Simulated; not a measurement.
## Optical response of a layer of HfSeS (model structure)

Wanted: the polarisability per area and the absorbance of a HfSeS (model structure) sheet. The structure is a model built here, which may or may not match a known phase.

Main program and level: unnamed code; DFT, PBE, plane-wave PAW, default files, scalar-relativistic, independent-particle optical response without local fields.

This is a report of a sequence of runs, with most program output left out.

## Step 1: The starting structure

The cell holds 3 atoms: 1 Hf, 1 Se and 1 S. Cell: a = 3.750 Å, b = 6.495 Å, c = 29.795 Å, α = 90.0°, β = 90.0°, γ = 150.0°. All Zr replaced by Hf in a single layer of ZrSeS. Vacuum lies along c. The height across the vacuum is the one that the program set for its solve, not the one typed.

## Step 2: Relaxation

The structure was built or cut out here, so it is relaxed before any spectrum is computed.

This step: DFT, PBE, plane-wave PAW, default files, scalar-relativistic, relaxation.

Contents of input.yaml:

```yaml
crystal:
  lattice:
    - [3.75002383, 0.0, 0.0]
    - [-5.62503575, 3.2476159, 0.0]
    - [0.0, 0.0, 18.99728789]
  atoms:
    - { symbol: Hf, position: [0.0, 0.0, 0.49384164] }
    - { symbol: Se, position: [0.0, 0.66666667, 0.57888726] }
    - { symbol: S, position: [0.0, 0.33333333, 0.42111274] }
  periodic: [true, true, false]
kpoints:
  mp_grid: { grid: [14, 14, 1] }
scf:
  occupations: { method: fermi_dirac, width: 0.05 }
hamiltonian:
  xc: pbe
  pseudopotentials: { kind: paw }
output:
  forces: true
  stress: true
relax:
  f_tol: 0.02
  max_steps: 50
  cell: {}
```

Launch:

```sh
> dft run input.yaml --threads 4 --pin off --max-ram 8192MiB --backend cpu --events-out ev --progress --plain --runs-dir out
```

Elapsed: 21 s, on 4 threads of AMD EPYC 7R13 (Zen 3), shared host; peak memory 0.89 GiB.

With the open boundary the program solves in a cell lengthened to 29.8 Å along the normal; volumes below are of that cell.

Step by step:

```tsv
step	energy less that of the first step (eV)	largest force component (eV/Å)	volume (Å³)
1	0.0000	0.0925	362.86
2	-0.0075	0.0662	355.72
3	-0.0073	0.0867	354.50
4	-0.0078	0.0003	355.39
5*	-0.0076	0.0003	355.39
```

Relaxation steps marked * repeat the geometry before them on a plane-wave basis chosen anew for their cell, so energy and pressure can jump there. Relaxation step 3 was tried and not accepted.

Forces are held to the 6 operations that the run works with; a distortion that breaks them can't arise in this run.

```tsv
cell as run	before	after	change
a (Å)	3.750	3.711	-1.0 %
b (Å)	6.495	6.428	-1.0 %
```

The atoms that moved most (Å, along periodic axes as changes of fractional coordinates times the final cell, across vacuum about the mean position):

```tsv
atom	dx	dy	dz	length
Se2	0.000	0.000	0.011	0.011
S3	0.000	0.000	-0.010	0.010
```

Final coordinates:

```xyz
3
Lattice="3.7112 0.0000 0.0000 -5.5668 3.2140 0.0000 0.0000 0.0000 29.7946" Properties=species:S:1:pos:R:3
Hf    0.0000    0.0000    9.3807
Se   -3.7112    2.1427   11.0083
S    -1.8556    1.0713    7.9900
```

The relaxation ends with a largest force component of 2.6e-4 eV/Å.

## Step 3: Ground state and bands

The self-consistent density comes first; it also tells whether there is a gap, which decides the occupations and the need for a Drude term.

This step: DFT, PBE, plane-wave PAW, default files, scalar-relativistic, ground state.

Contents of input.yaml:

```yaml
crystal:
  lattice:
    - [3.7112297836, 2.9e-09, 0.0]
    - [-5.5668446779, 3.2140192676, 0.0]
    - [0.0, 0.0, 29.7945759563]
  atoms:
    - { symbol: Hf, position: [0.0, 0.0, 0.3148443098] }
    - { symbol: Se, position: [0.0, 0.6666666667, 0.3694720829] }
    - { symbol: S, position: [0.0, 0.3333333333, 0.2681703867] }
  periodic: [true, true, false]
kpoints:
  mp_grid: { grid: [14, 14, 1] }
  band_path:
    path:
      - [0.0, 0.0, 0.0]
      - [0.5, -0.5, 0.0]
      - [0.33333333, 0.0, 0.0]
      - [0.0, 0.0, 0.0]
    npoints: 20
scf:
  occupations: { method: fermi_dirac, width: 0.05 }
  n_extra_bands: 7
hamiltonian:
  xc: pbe
  pseudopotentials: { kind: paw }
output:
  forces: true
  stress: true
  populations: true
  write_bands: true
  write_density: true
  write_potential: true
  elf: true
  volumetric_format: npy
```

The job ended after 11 s (4 threads; peak memory 1 GiB; 42 s of CPU time).

This step gave:

| Quantity | Value |
| --- | --- |
| free energy | -22096.8704 eV |
| Fermi energy | -5.411 eV |
| gap by band count | 0.8380 eV |
| electrons | 48 |
| symmetry operations | 6 |
| gap on the path | 0.8380 eV |
| least direct gap on the path | 1.626 eV |

There is a gap, 0.84 eV on the path, so no carriers' term is needed.

The electronic bands at the labelled points (eV, zero at the Fermi level; v1 is the highest filled band, c1 the lowest empty one):

```tsv
point	v4	v3	v2	v1	c1	c2	c3	c4
Γ	-3.23	-1.56	-0.39	-0.39	1.24	1.24	1.85	4.16
halfway	-3.05	-2.91	-1.31	-1.23	0.83	2.45	2.71	4.06
M	-3.09	-2.96	-1.96	-1.51	0.45	3.11	3.16	5.10
halfway	-3.22	-2.80	-2.44	-2.03	1.28	2.83	3.03	4.59
K	-3.87	-2.60	-2.50	-2.41	1.94	2.52	2.80	4.78
halfway	-3.29	-2.84	-1.95	-1.26	1.47	1.89	3.11	4.07
Γ	-3.23	-1.56	-0.39	-0.39	1.24	1.24	1.85	4.16
```

ELF in the cb plane at fractional x = 0.000, with atoms of Hf and Se and S within 0.2 Å of it. It is the smooth field of the valence electrons, not physical close to the nuclei.

Ten even steps from '0' (0.00) to '9' (0.90), each cell a mean:
```
00000000000000000000016999611100000000000000
00000000000000000000003676335542100000000000
00000000000000000000100122478887531000000000
00000000000000000000000014788899853100000000
00000000000000000000000146874589974200000000
00000000000000000000000147751389975200000000
00000000000000000001111146775689974200000000
00000000000000001245554235788888752100000000
00000000000000024688887523577776421000000000
00000000000000147999788742233321100000000000
00000000000000258996138851000000000000000000
00000000000000258996138851000000000000000000
00000000000000247999789731010000000000000000
00000000000000025799996310011100000000000000
00000000000000001467743443111100000000000000
00000000000000000012115898411100000000000000
00000000000000000000017989610000000000000000
```
Atoms in or near the plane, at fractional coordinates: Hf at (0.31, 0.00), Se at (0.37, 0.67), S at (0.27, 0.33).

Valence density in the cb plane at fractional x = 0.000, with atoms of Hf and Se and S within 0.2 Å of it. It is the smooth field of the valence electrons, not physical close to the nuclei.

Values in e/Å³, 9 rows by 16 columns, each cell a mean:
```
 0  0  0  0  0  0  1 12  1  0  0  0  0  0  0  0
 0  0  0  0  0  0  0  0  1  1  0  0  0  0  0  0
 0  0  0  0  0  0  0  0  5 11  0  0  0  0  0  0
 0  0  0  0  0  0  0  0  3  6  0  0  0  0  0  0
 0  0  0  0  0  0  0  0  0  0  0  0  0  0  0  0
 0  0  0  0  0  1  1  0  0  0  0  0  0  0  0  0
 0  0  0  0  0  1  1  0  0  0  0  0  0  0  0  0
 0  0  0  0  0  0  1  1  0  0  0  0  0  0  0  0
 0  0  0  0  0  0  2 18  1  0  0  0  0  0  0  0
```
Atoms in or near the plane, at fractional coordinates: Hf at (0.31, 0.00), Se at (0.37, 0.67), S at (0.27, 0.33).

## Step 4: Spectrum

With the density converged, the vertical transitions are summed over the zone.

This step: DFT, PBE, plane-wave PAW, default files, scalar-relativistic, independent-particle optical response without local fields.

input.yaml, the sections that differ from step 3:

```yaml
kpoints:
  mp_grid: { grid: [14, 14, 1] }
scf:
  occupations: { method: fixed }
output:
  optics:
    e_range: [0, 20]
    de: 0.05
    sigma: 0.1
    nscf_kmesh: { grid: [27, 27, 1] }
    bands: { spectra_wanted_up_to: 20 }
# crystal, hamiltonian: as in step 3
```

Wall time 2.8 min (4 threads); peak memory 3 GiB.

This step gave:

| Property | Result |
| --- | --- |
| static polarisability along x | 5.692 Å |
| onset (0.5 % absorbance, or the direct gap if higher) | 1.626 eV |
| strongest absorbance peak | 2.132 eV |
| peak absorbance | 21.48 % |
| least direct gap on the mesh | 1.626 eV |
| bands summed | 123 |
| spectra valid up to | 26.92 eV |
| program's estimate of the k-sum error in Im epsilon | 0.05 % |
| electrons in the f-sum | 23.35 |

The absorbance of the free sheet, E ∥ x or y has structure finer than the step of the table below, so its rows give means over 1 eV, whole bins alone (the curve runs from 0 to 20 eV). Peaks (eV: height): 2.1: 21.3, 5.1: 17.0, 6.2: 17.9, 6.6: 15.7, 12.1: 8.57.

Absorbance of the free sheet, E ∥ x or y against photon energy; means over each step:

```tsv
photon energy (eV)	absorbance of the free sheet, E ∥ x or y (%)
1	0.00424
2	10.3
3	4.33
4	4.91
5	11.5
6	14.5
7	12.6
8	10.3
9	9.72
10	8.50
11	6.34
12	7.72
13	7.11
14	5.76
15	4.81
16	3.89
17	2.77
18	2.11
19	1.60
```

The Im polarisability per area, E ∥ x or y has structure finer than the step of the table below, so its rows give means over 1 eV, whole bins alone (the curve runs from 0 to 20 eV). Peaks (eV: height): 2.1: 20.4, 5.1: 6.39.

Im polarisability per area, E ∥ x or y against photon energy; means over each step:

```tsv
photon energy (eV)	Im polarisability per area, E ∥ x or y (Å)
1	0.00450
2	9.14
3	2.50
4	2.01
5	4.13
6	4.49
7	3.30
8	2.27
9	1.88
10	1.47
11	0.970
12	1.10
13	0.929
14	0.689
15	0.531
16	0.402
17	0.264
18	0.188
19	0.134
```

Table of Re polarisability per area, E ∥ x or y by photon energy:

photon energy (eV), Re polarisability per area, E ∥ x or y (Å) and a bar from the least value:
```
      0.0        5.7 ###############
      0.5        5.9 ###############
      1.0        6.7 ################
      1.5        9.8 #####################
      2.0       15.2 ##############################
      2.5       -3.5 
      3.0       -0.6 #####
      3.5        1.6 ########
      4.0        2.4 ##########
      4.5        2.7 ##########
      5.0        4.3 #############
      5.5        1.2 ########
      6.0        1.0 #######
      6.5       -0.3 #####
      7.0       -1.0 ####
      7.5       -1.0 ####
      8.0       -0.8 ####
      8.5       -1.1 ####
      9.0       -0.9 ####
      9.5       -1.1 ####
     10.0       -1.3 ####
     10.5       -1.1 ####
     11.0       -0.9 ####
     11.5       -0.6 #####
     12.0       -0.6 #####
     12.5       -0.8 ####
     13.0       -0.9 ####
     13.5       -1.0 ####
     14.0       -0.9 ####
     14.5       -0.8 ####
     15.0       -0.7 #####
     15.5       -0.8 ####
     16.0       -0.9 ####
     16.5       -0.7 #####
     17.0       -0.6 #####
     17.5       -0.6 #####
     18.0       -0.6 #####
     18.5       -0.5 #####
     19.0       -0.5 #####
     19.5       -0.5 #####
     20.0       -0.4 #####
```

## Step 5: Static response with local fields

Perturbation theory gives the static response with local fields and the functional's kernel, and it needs no empty bands.

This step: DFT, PBE, plane-wave PAW, default files, scalar-relativistic, static field response by perturbation theory with local fields.

Edit input.yaml of step 4 so:

```diff
@@ -17,8 +17,2 @@
   pseudopotentials: { kind: paw }
-output:
-  optics:
-    e_range: [0, 20]
-    de: 0.05
-    sigma: 0.1
-    nscf_kmesh: { grid: [27, 27, 1] }
-    bands: { spectra_wanted_up_to: 20 }
+dielectric: {}
```

It took 1.7 min on 4 threads; peak memory 3 GiB; 6.6 min of CPU time.

Read-outs, printed or worked out from the files:

| Property | Result |
| --- | --- |
| static polarisability along x | 5.360 Å |

Polarisability per area with local fields (Å):

```
5.36 0.00 0.00
0.00 5.36 0.00
0.00 0.00 0.39
```

Diagonal elements. Born, by row:

```tsv
atom	Z*xx (e)	Z*yy (e)	Z*zz (e)
Hf1	6.948	6.948	0.358
Se2	-3.346	-3.346	-0.146
S3	-3.602	-3.602	-0.211
```

The principal values of the polarisability per area with local fields are 0.39, 5.36 and 5.36 Å.

## Step 6: Summary of results

| Quantity | Value |
| --- | --- |
| gap on the path | 0.838 eV |
| least direct gap on the path | 1.63 eV |
| static polarisability along x | 5.69 Å |
| onset (0.5 % absorbance, or the direct gap if higher) | 1.63 eV |
| strongest absorbance peak | 2.13 eV |
| peak absorbance | 21.5 % |
| static polarisability along x (static response with local fields) | 5.36 Å |

In words: At this level (PBE, independent particles) the HfSeS sheet has a static in-plane polarisability of 5.69 Å (5.36 Å with local fields) and absorbs 17.0 % of green light at normal incidence. The gap is indirect (0.84 eV), so absorption without phonons can begin only at the direct gap of 1.63 eV. Lines 0.1 eV wide carry a tail of absorption under the direct gap, past the threshold already at 1.55 eV. In the base run the highest peak of the absorbance is 21.5 % of normally incident light, at 2.13 eV (E ∥ x, up to 20 eV). With local fields and the functional's kernel the static response is 5.36 against 5.69 for independent particles (-6 %). In the base spectrum excitons and phonon-assisted transitions are missing, and so are local fields; PBE gaps are as a rule too small, which pulls the onset down and the polarisability up. In the base run ε includes the program's bounded estimate of what the bands above those summed add. Spin-orbit coupling is left out although heavy atoms are present. In the base run the cell is 29.8 Å high, and the in-plane polarisability is (ε − 1) times that height over 4π; a run in another cell uses its own height. Besides steps told in other documents, this task had 2 steps that ran out of time; those not told in a step above aren't shown.

[Logs are printed without paths, hosts, clocks, repeated set-up lines and the standing remarks that a program may print on its own settings, such as how far it seeks lower states.]

[Hosts, paths, dates, database ids (printed as entryN), source tags and the programs' standing remarks are cut or masked in the printed files.]
